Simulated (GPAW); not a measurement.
# O K-edge XANES of Rb2O (R-3m)

What does one-electron theory with a core hole give for the O K edge of Rb2O (R-3m)?

Method: X-ray absorption from dipole matrix elements to empty bands, plane-wave PAW LDA, in GPAW 26.7.0.

## Step 1: Starting point

The structure is trigonal, space group R-3m (No. 166). The conventional cell has a = 4.325 Å, b = 4.325 Å, c = 17.817 Å, α = 90.00°, β = 90.00°, γ = 120.00°. Rb has 3 O at 2.80 Å nearest. O has 6 Rb at 2.80 Å nearest. Farther neighbours and most contacts between anions are not listed.

Coordinates:

```xyz
3
Lattice="2.1625 1.2485 5.9390 -2.1625 1.2485 5.9390 0.0000 -2.4970 5.9390" Properties=species:S:1:pos:R:3 pbc="T T T"
Rb    0.0000    0.0000   13.1525
Rb    0.0000    0.0000    4.6645
O     0.0000    0.0000    0.0000
```

## Step 2: Ground state of the crystal

The ground state comes first: it tells whether the system has a gap, which decides how the excited electron is treated.

Contents of scf.py:

```python
import numpy as np
from ase import Atoms
from ase.parallel import parprint, paropen
from gpaw import GPAW, PW, FermiDirac, Mixer, MixerDif, setup_paths
from gpaw.test import gen
setup_paths.insert(0, '.')
gen('O', name='nch1s', xcname='LDA', corehole=(1, 0, 0), write_xml=True)
from gpaw.mpi import world
world.barrier()

atoms = Atoms('Rb2O',
    cell=[[2.16248784, 1.24851294, 5.93898765],
     [-2.16248784, 1.24851294, 5.93898765],
     [0, -2.49702588, 5.93898765]],
    scaled_positions=[[0.738199, 0.738199, 0.738199],
     [0.261801, 0.261801, 0.261801],
     [0, 0, 0]],
    pbc=True)
atoms.calc = calc = GPAW(legacy_gpaw=True, mode=PW(500, force_complex_dtype=True), xc='LDA', setups={2: 'nch1s'},
    kpts={'size': (7, 7, 7), 'gamma': True}, occupations=FermiDirac(0.05),
    charge=0, mixer=Mixer(0.1, 5, 50), maxiter=150,
    convergence={'density': 0.0001, 'eigenstates': 1e-6}, txt='scf.txt')
energy = atoms.get_potential_energy() + calc.get_reference_energy()
ef = calc.get_fermi_level()
out = dict(energy=energy, fermi=ef, forces=atoms.get_forces().tolist())
parprint(f'all-electron energy {energy:.4f} eV, Fermi level {ef:.4f} eV')
ev = np.array([[calc.get_eigenvalues(k, s) for k in range(len(calc.get_ibz_k_points()))] for s in range(calc.get_number_of_spins())])
out['homo'], out['lumo'], out['counts'] = ev[ev < ef].max(), ev[ev > ef].min(), sorted(set((ev < ef).sum((0, 2)).tolist()))
out['filled'] = (ev[:, 0] < ef).sum(1).tolist()
import json
with paropen('out.json', 'w') as f:
    json.dump(out, f)
```

Started as:

```sh
OMP_NUM_THREADS=1 mpirun -n 2 gpaw python scf.py
```

Numbers of over 12 decimals in the logs are rounded to 6 here.

The program printed:

```text
Input parameters:
  convergence: {density: 0.0001,
                eigenstates: 1e-06}
  kpts: {gamma: True,
         size: (7, 7, 7)}
  maxiter: 150
  mixer: {backend: pulay,
          beta: 0.1,
          method: separate,
          nmaxold: 5,
          weight: 50}
  mode: {ecut: 500.0,
         force_complex_dtype: True,
         name: pw}
  occupations: {fixmagmom: False,
                name: fermi-dirac,
                width: 0.05}
  setups: {2: nch1s}

Initialize ...

[... PAW data sets ...]

Reference energy: -164041.421489  # eV

Spin-paired calculation

[... convergence settings ...]
Symmetries present (total): 4
  [... symmetry matrices ...]

343 k-points: 7 x 7 x 7 Monkhorst-Pack grid
100 k-points in the irreducible part of the Brillouin zone
       k-points in crystal coordinates                weights
   0:     0.00000000    0.00000000    0.00000000          1/343
   1:     0.00000000    0.00000000    0.14285714          2/343
   2:     0.00000000    0.00000000    0.28571429          2/343
   3:     0.00000000    0.00000000    0.42857143          2/343
   4:     0.14285714   -0.14285714    0.00000000          2/343
   5:     0.14285714   -0.14285714    0.14285714          4/343
   6:     0.14285714   -0.14285714    0.28571429          4/343
   7:     0.14285714   -0.14285714    0.42857143          4/343
   8:     0.14285714    0.00000000   -0.42857143          4/343
   9:     0.14285714    0.00000000   -0.28571429          4/343
          ...
  99:     0.42857143    0.42857143    0.42857143          2/343

Wave functions: Plane wave expansion
  Cutoff energy: 500.000 eV
  Number of coefficients (min, max): 2426, 2463
  Pulay-stress correction: 0.000000 eV/Ang^3 (de/decut=0.000000)
  Using FFTW library
  Wavefunction extrapolation:
    Improved wavefunction reuse through dual PAW basis

Occupation numbers: Fermi-Dirac:
  width: 0.0500  # eV

Eigensolver
   Davidson(niter=2)

Densities:
  Coarse grid: 35*35*35 grid
  Fine grid: 70*70*70 grid
  Total Charge: 0.000000

Density mixing:
  Method: separate
  Backend: pulay
  Linear mixing parameter: 0.1
  old densities: 5
  Width of damping distribution: 1.1
  Damping of long wavelength oscillations: 50

[... Hamiltonian set-up ...]
Number of atoms: 3
Number of atomic orbitals: 14
Number of bands in calculation: 14
Number of valence electrons: 24
Bands to converge: occupied

... initialized

Initializing position-dependent things.

Density initialized from atomic densities
Creating initial wave functions:
  14 bands from LCAO basis set

       Rb

       Rb

       O

Atomic positions and initial magnetic moments

Positions:
   0 Rb     0.000000    0.000000   13.152464    ( 0.0000,  0.0000,  0.0000)
   1 Rb     0.000000   -0.000000    4.664499    ( 0.0000,  0.0000,  0.0000)
   2 O      0.000000    0.000000    0.000000    ( 0.0000,  0.0000,  0.0000)

Unit cell:
           periodic     x           y           z      points  spacing
  1. axis:    yes    2.162488    1.248513    5.938988    35     0.1047
  2. axis:    yes   -2.162488    1.248513    5.938988    35     0.1047
  3. axis:    yes    0.000000   -2.497026    5.938988    35     0.1047

  Lengths:   6.442570   6.442570   6.442570
  Angles:   39.224876  39.224876  39.224876

Effective grid spacing dv^(1/3) = 0.1309

iter:   1   -14.390170
iter:   2   -12.282106   -0.97  -0.99
iter:   3   -10.796601   -0.63  -1.08
iter:   4   -11.546673   -0.96  -1.28
iter:   5   -10.620397   -1.24  -1.23
iter:   6   -10.744202   -0.95  -1.62
iter:   7   -10.666184   -1.20  -1.53
iter:   8   -10.638498   -2.62  -1.66
iter:   9   -10.542391   -1.99  -1.75
iter:  10   -10.560596   -1.98  -2.44
iter:  11   -10.543429   -2.73  -2.10
iter:  12   -10.544099   -3.41  -2.79
iter:  13   -10.544843c  -3.41  -2.93
iter:  14   -10.543967c  -4.69  -2.64
iter:  15   -10.543712c  -3.97  -2.82
iter:  16   -10.543664c  -5.51  -3.31
iter:  17   -10.543658c  -5.22  -3.48
iter:  18   -10.543658c  -5.73  -3.46
iter:  19   -10.543673c  -5.68  -3.81
iter:  20   -10.543662c  -6.49c -3.90
iter:  21   -10.543658c  -6.42c -4.21c

Converged after 21 iterations.

Dipole moment: (0.000000, 0.000000, -0.000000) |e|*Ang

Energy contributions relative to reference atoms: (reference = -164041.421489)

Kinetic:         +4.888690
Potential:       -1.871472
External:        +0.000000
XC:             -13.547653
Entropy (-ST):   -0.000733
Local:           -0.012857
SIC:             +0.000000
--------------------------
Free energy:    -10.544024
Extrapolated:   -10.543658

Showing only first 2 kpts
 Kpt  Band  Eigenvalues  Occupancy
  0    10      1.94879    1.99999
  0    11      1.94879    1.99999
  0    12      2.64714    0.45991
  0    13      6.76690    0.00000

  1    10      1.77052    2.00000
  1    11      2.00455    1.99998
  1    12      3.19542    0.00001
  1    13      6.72860    0.00000

Fermi level: 2.58671

Gap: 0.368 eV
Transition (v -> c):
  (s=0, k=72, n=11, [0.43, 0.00, -0.43]) -> (s=0, k=0, n=12, [0.00, 0.00, 0.00])
Direct/indirect transitions are different
Direct gap: 0.698 eV
Transition at: (s=0, k=0, n=11, [0.00, 0.00, 0.00])

Forces in eV/Ang:
  0 Rb    0.00000    0.00000   -0.30131
  1 Rb    0.00000   -0.00000    0.30131
  2 O     0.00000    0.00000    0.00000
Scalar-relativistic atomic LDA calculation for O (Oxygen, Z=8)
Core hole in 1s state (1s occupation: 2.0)
300 radial gridpoints.
|------------------------------------------------|
|------------------------------------------------|
[... the atom generator's iteration count ...]

Energy contributions:
-------------------------
Kinetic:      +74.266897
XC:            -7.772280
Potential:   -141.018865
-------------------------
Total:        -74.524248

state      eigenvalue         ekin         rmax
-----------------------------------------------
1s^2.0 :   -18.772897    28.821965        0.130
2s^2.0 :    -0.872866     3.204810        0.874
2p^4.0 :    -0.337925     2.553337        0.813
-----------------------------------------------
(units: Bohr and Hartree)

Generating PAW setup
Kinetic energy of the core from tauc = 57.689706
Cutoffs:
rc(s)=1.300
rc(p)=1.130
rc(d)=1.170
rc(vbar)=1.300
rc(comp)=1.260
rc(nct)=1.300

Kinetic energy of the core states: 57.643930
Charge: 0.0
Core electrons: 2.0
Valence electrons: 6.0
Pseudo-core charge: 0.000776
Shape function alpha=6.299
Pseudo-electron charge 5.666261
state    eigenvalue         norm
--------------------------------
2s(2) :    -0.872866     1.079797
*s    :     0.127134
2p(4) :    -0.337925     0.876472
*p    :     0.662075
*d    :     0.000000
--------------------------------

Diagonalizing with gridspacing h=0.050

state   all-electron     PAW
-------------------------------
2s:      -0.872866    -0.873954
2p:      -0.337925    -0.341740
*d:                    0.050276
*f:                    0.077289
-------------------------------
all-electron energy -164051.9651 eV, Fermi level 2.5867 eV
```

Elapsed: 81 s, on 2 MPI ranks of Arm Neoverse V2, shared host; peak memory 0.25 GiB; 2.6 min of CPU time.

The mesh shows a gap of 0.37 eV, so the hole is first treated in a charged cell, without the excited electron.

## Step 3: Spectrum without a core hole, O atom 3

This cheap baseline ignores the attraction of the hole: it shows the absorber's empty states as they are in the ground state. The data set with a hole of occupation 0 only carries the core orbital.

The absorber has 6 Rb at 2.80 Å (distorted octahedral, site symmetry -3m).

Contents of xas.py:

```python
import numpy as np
from ase import Atoms
from ase.parallel import parprint, paropen
from gpaw import GPAW, PW, FermiDirac, Mixer, MixerDif, setup_paths
from gpaw.test import gen
setup_paths.insert(0, '.')
gen('O', name='nch1s', xcname='LDA', corehole=(1, 0, 0), write_xml=True)
from gpaw.mpi import world
world.barrier()

atoms = Atoms('Rb2O',
    cell=[[2.16248784, 1.24851294, 5.93898765],
     [-2.16248784, 1.24851294, 5.93898765],
     [0, -2.49702588, 5.93898765]],
    scaled_positions=[[0.738199, 0.738199, 0.738199],
     [0.261801, 0.261801, 0.261801],
     [0, 0, 0]],
    pbc=True)
atoms.calc = calc = GPAW(legacy_gpaw=True, mode=PW(500, force_complex_dtype=True), xc='LDA', setups={2: 'nch1s'},
    kpts={'size': (7, 7, 7), 'gamma': True}, occupations=FermiDirac(0.02),
    charge=0, mixer=Mixer(0.1, 5, 50), maxiter=150,
    convergence={'density': 0.0001, 'eigenstates': 1e-6}, txt='scf.txt')
energy = atoms.get_potential_energy() + calc.get_reference_energy()
ef = calc.get_fermi_level()
out = dict(energy=energy, fermi=ef, forces=atoms.get_forces().tolist())
parprint(f'all-electron energy {energy:.4f} eV, Fermi level {ef:.4f} eV')
ev = np.array([[calc.get_eigenvalues(k, s) for k in range(len(calc.get_ibz_k_points()))] for s in range(calc.get_number_of_spins())])
out['homo'], out['lumo'], out['counts'] = ev[ev < ef].max(), ev[ev > ef].min(), sorted(set((ev < ef).sum((0, 2)).tolist()))
out['filled'] = (ev[:, 0] < ef).sum(1).tolist()

from ase.units import Ha
from gpaw.xas import dipole_matrix_elements
nb = int(calc.get_number_of_electrons() / 2) + 60
top, nb = nb, nb + 8 + nb // 12
nscf = calc.fixed_density(kpts={'size': (4, 4, 4), 'gamma': True}, nbands=nb,
    convergence={'bands': top, 'eigenstates': 1e-5}, maxiter=60, txt='nscf.txt')
cell = atoms.cell.array
ops = [cell.T @ U.T @ np.linalg.inv(cell.T) for U in nscf.wfs.kd.symmetry.op_scc]
filled = [12]  # bands filled in the ground state, by spin
E = np.arange(-25, 34, 0.1)
fwhm = np.interp(E, [4, 25], [0.9, 3.5])
Y, X, zero, highest = 0, 0, 1e9, 1e9
for spin in range(nscf.get_number_of_spins()):
    wfs = nscf.wfs
    A = dipole_matrix_elements(wfs.setups[2])
    eps = np.zeros((wfs.kd.nibzkpts, nb))
    d = np.zeros((3, A.shape[1], wfs.kd.nibzkpts, nb), complex)
    for kpt in wfs.kpt_u:
        if kpt.s == spin and 2 in kpt.P_ani:
            eps[kpt.k] = kpt.eps_n * Ha
            d[:, :, kpt.k] = (kpt.weight * wfs.nspins / 2) ** 0.5 * np.inner(A, kpt.P_ani[2])
    world.sum(eps)
    world.sum(d)
    T = np.einsum('amkn,bmkn->abkn', d, d.conj()).real
    T = sum(np.einsum('ai,ijkn,bj->abkn', R, T, R) for R in ops) / len(ops)
    empty = np.ones_like(eps, bool) & (np.arange(nb) >= filled[spin])
    zero, highest = min(zero, eps[empty].min()), min(highest, eps[:, top - 1].min())
    lines = [(eps, T, empty)] if spin == 0 else lines + [(eps, T, empty)]
for eps, T, empty in lines:
    f = np.einsum('aakn->akn', T).reshape(3, -1)
    x = eps.ravel() - zero
    w = np.interp(x, E, fwhm) / 2.35482
    g = np.exp(-0.5 * ((E[:, None] - x) / w) ** 2) / (w * (2 * np.pi) ** 0.5)
    Y = Y + (f * empty.ravel()) @ g.T
    X = X + (f * ~empty.ravel()) @ g.T
out.update(E=E.round(2).tolist(), xas=Y.tolist(), xes=X.tolist(), zero=zero, valid=highest - zero, nk=len(eps), nb=nb)
for i in range(0, len(E), 10):
    parprint(f'{E[i]:7.2f}', *(f'{v:10.3e}' for v in Y[:, i]))
import json
with paropen('out.json', 'w') as f:
    json.dump(out, f)
```

Started as:

```sh
OMP_NUM_THREADS=1 mpirun -n 2 gpaw python xas.py
```

The program printed:

```text
Input parameters:
  convergence: {density: 0.0001,
                eigenstates: 1e-06}
  kpts: {gamma: True,
         size: (7, 7, 7)}
  maxiter: 150
  mixer: {backend: pulay,
          beta: 0.1,
          method: separate,
          nmaxold: 5,
          weight: 50}
  mode: {ecut: 500.0,
         force_complex_dtype: True,
         name: pw}
  occupations: {fixmagmom: False,
                name: fermi-dirac,
[...]
*p    :     0.662075
*d    :     0.000000
--------------------------------

Diagonalizing with gridspacing h=0.050

state   all-electron     PAW
-------------------------------
2s:      -0.872866    -0.873954
2p:      -0.337925    -0.341740
*d:                    0.050276
*f:                    0.077289
-------------------------------
all-electron energy -164051.9654 eV, Fermi level 2.5010 eV
[...]
32.00  6.826e-05  6.826e-05  7.236e-05
  33.00  6.580e-05  6.580e-05  6.515e-05
[key lines of the parts left out:]
Converged after 22 iterations.
Dipole moment: (0.000000, 0.000000, -0.000000) |e|*Ang
Free energy:    -10.543878
Fermi level: 2.50103
```

Run time: 2.2 min. Hardware: 2 MPI ranks; peak memory 0.34 GiB.

The O K spectrum, O atom 3, no core hole (energy from the lowest empty level; intensity scaled to a mean of 1 over the first 20 eV; polarised curves are means over the symmetry-equivalent atoms):

```
E (eV)  isotropic  ε ⊥ c  ε ∥ c
  -2.0       0.00   0.00   0.00
  -1.4       0.00   0.00   0.00
  -0.8       0.00   0.00   0.00
  -0.2       0.01   0.00   0.02
   0.4       0.11   0.07   0.18
   1.0       0.68   0.64   0.75
   1.6       1.11   0.87   1.61
   2.2       0.79   0.79   0.80
   2.8       0.51   0.51   0.53
   3.4       0.74   0.47   1.28
   4.0       1.11   0.43   2.46
   4.6       1.08   0.65   1.94
   5.2       1.24   1.26   1.22
   5.8       1.28   1.52   0.79
   6.4       0.93   1.03   0.73
   7.0       1.17   1.21   1.10
   7.6       1.66   1.76   1.46
   8.2       1.93   2.02   1.75
   8.8       1.77   1.82   1.68
   9.4       1.41   1.46   1.30
  10.0       1.18   1.28   0.97
  10.6       1.14   1.21   0.98
  11.2       1.24   1.25   1.20
  11.8       1.28   1.30   1.22
  12.4       1.08   1.14   0.96
  13.0       0.86   0.94   0.72
  13.6       0.84   0.90   0.72
  14.2       0.94   1.00   0.83
  14.8       0.99   1.06   0.86
  15.4       0.90   0.96   0.79
  16.0       0.73   0.74   0.70
  16.6       0.61   0.57   0.71
  17.2       0.62   0.52   0.81
  17.8       0.69   0.58   0.93
  18.4       0.78   0.68   0.97
  19.0       0.83   0.78   0.94
  19.6       0.86   0.84   0.90
  20.2       0.86   0.86   0.88
  20.8       0.85   0.84   0.88
  21.4       0.82   0.80   0.87
  22.0       0.78   0.75   0.84
  22.6       0.74   0.72   0.80
  23.2       0.73   0.72   0.77
  23.8       0.75   0.74   0.77
  24.4       0.79   0.79   0.78
  25.0       0.82   0.83   0.79
  25.6       0.83   0.86   0.77
  26.2       0.83   0.89   0.72
  26.8       0.83   0.90   0.68
  27.4       0.83   0.91   0.66
  28.0       0.83   0.90   0.69
  28.6       0.82   0.87   0.74
  29.2       0.82   0.83   0.79
  29.8       0.81   0.80   0.83
  30.4       0.82   0.79   0.86
  31.0       0.83   0.80   0.88
  31.6       0.83   0.81   0.88
```

Main maxima below 24 eV (height): 1.5 eV (1.12), 4.2 eV (1.14), 5.5 eV (1.36), 8.3 eV (1.94), 11.6 eV (1.29) and 14.7 eV (1.00). A K edge sees empty p states on the absorber.

The same matrix elements for filled bands give the O K emission of O atom 3 (ground-state approximation; energy from the lowest empty level, largest value 1):

```
E (eV)  emission
-24.00      0.00
-23.25      0.00
-22.50      0.00
-21.75      0.00
-21.00      0.00
-20.25      0.00
-19.50      0.00
-18.75      0.00
-18.00      0.00
-17.25      0.00
-16.50      0.00
-15.75      0.00
-15.00      0.00
-14.25      0.00
-13.50      0.00
-12.75      0.00
-12.00      0.00
-11.25      0.00
-10.50      0.00
 -9.75      0.00
 -9.00      0.00
 -8.25      0.00
 -7.50      0.00
 -6.75      0.00
 -6.00      0.00
 -5.25      0.00
 -4.50      0.00
 -3.75      0.00
 -3.00      0.00
 -2.25      0.00
 -1.50      0.15
 -0.75      0.93
  0.00      0.34
  0.75      0.01
  1.50      0.00
  2.25      0.00
  3.00      0.00
```

Emission maxima: -0.6 eV (1.00).

## Step 4: Supercell without a hole, the energy reference

The photon energy needs a difference of total energies, so the cell and mesh of the coming hole run are first run without a hole.

Changes to scf.py since step 2:

```diff
@@ -10,12 +10,18 @@
 
-atoms = Atoms('Rb2O',
-    cell=[[2.16248784, 1.24851294, 5.93898765],
-     [-2.16248784, 1.24851294, 5.93898765],
-     [0, -2.49702588, 5.93898765]],
-    scaled_positions=[[0.738199, 0.738199, 0.738199],
-     [0.261801, 0.261801, 0.261801],
-     [0, 0, 0]],
+atoms = Atoms('Rb6O3',
+    cell=[[0, 2.49702588, -5.93898765],
+     [6.48746353, 3.74553881, 0],
+     [6.48746353, -3.74553881, 0]],
+    scaled_positions=[[0.785403, 0.738199, 0.261801],
+     [0.785403, 0.07153233, 0.59513433],
+     [0.785403, 0.40486567, 0.92846767],
+     [0.214597, 0.261801, 0.738199],
+     [0.214597, 0.59513433, 0.07153233],
+     [0.214597, 0.92846767, 0.40486567],
+     [0, 0, 0],
+     [0, 0.33333333, 0.33333333],
+     [0, 0.66666667, 0.66666667]],
     pbc=True)
-atoms.calc = calc = GPAW(legacy_gpaw=True, mode=PW(500, force_complex_dtype=True), xc='LDA', setups={2: 'nch1s'},
-    kpts={'size': (7, 7, 7), 'gamma': True}, occupations=FermiDirac(0.05),
+atoms.calc = calc = GPAW(legacy_gpaw=True, mode=PW(500, force_complex_dtype=True), xc='LDA', setups={6: 'nch1s'},
+    kpts={'size': (2, 2, 2), 'gamma': True}, occupations=FermiDirac(0.02),
     charge=0, mixer=Mixer(0.1, 5, 50), maxiter=150,
```

Started as:

```sh
OMP_NUM_THREADS=1 mpirun -n 2 gpaw python scf.py
```

The program printed:

```text
Input parameters:
  convergence: {density: 0.0001,
                eigenstates: 1e-06}
  kpts: {gamma: True,
         size: (2, 2, 2)}
  maxiter: 150
  mixer: {backend: pulay,
          beta: 0.1,
          method: separate,
          nmaxold: 5,
          weight: 50}
  mode: {ecut: 500.0,
         force_complex_dtype: True,
         name: pw}
  occupations: {fixmagmom: False,
                name: fermi-dirac,
[...]
2s(2) :    -0.872866     1.079797
*s    :     0.127134
2p(4) :    -0.337925     0.876472
*p    :     0.662075
*d    :     0.000000
--------------------------------

Diagonalizing with gridspacing h=0.050

state   all-electron     PAW
-------------------------------
2s:      -0.872866    -0.873954
2p:      -0.337925    -0.341740
*d:                    0.050276
*f:                    0.077289
-------------------------------
all-electron energy -492155.8848 eV, Fermi level 2.4990 eV
[key lines of the parts left out:]
Converged after 28 iterations.
Dipole moment: (0.000000, -0.000000, 0.000000) |e|*Ang
Free energy:    -31.620352
Fermi level: 2.49905
```

Wall time 35 s (2 MPI ranks); peak memory 0.28 GiB.

Reference energy: -492155.885 eV with the cores included.

(Part 1 of 3 ends here.)

[Banner, clock and machine lines of the logs are left out without a mark of their own.]

[Logs are printed without paths, hosts, clocks, repeated set-up lines and the standing remarks that a program may print on its own settings, such as how far it seeks lower states.]

[Hosts, paths, dates, database ids (printed as entryN), source tags and the programs' standing remarks are cut or masked in the printed files.]

[Lists of maxima count a maximum above −3 eV only where it reaches 4 % of the highest in the window and stands out from its surroundings by 2 % of it (1.5 % where it reaches 55 %); shoulders and weaker maxima are passed over, and of the rest the first, up to two pre-edge ones and the few strongest are named.]
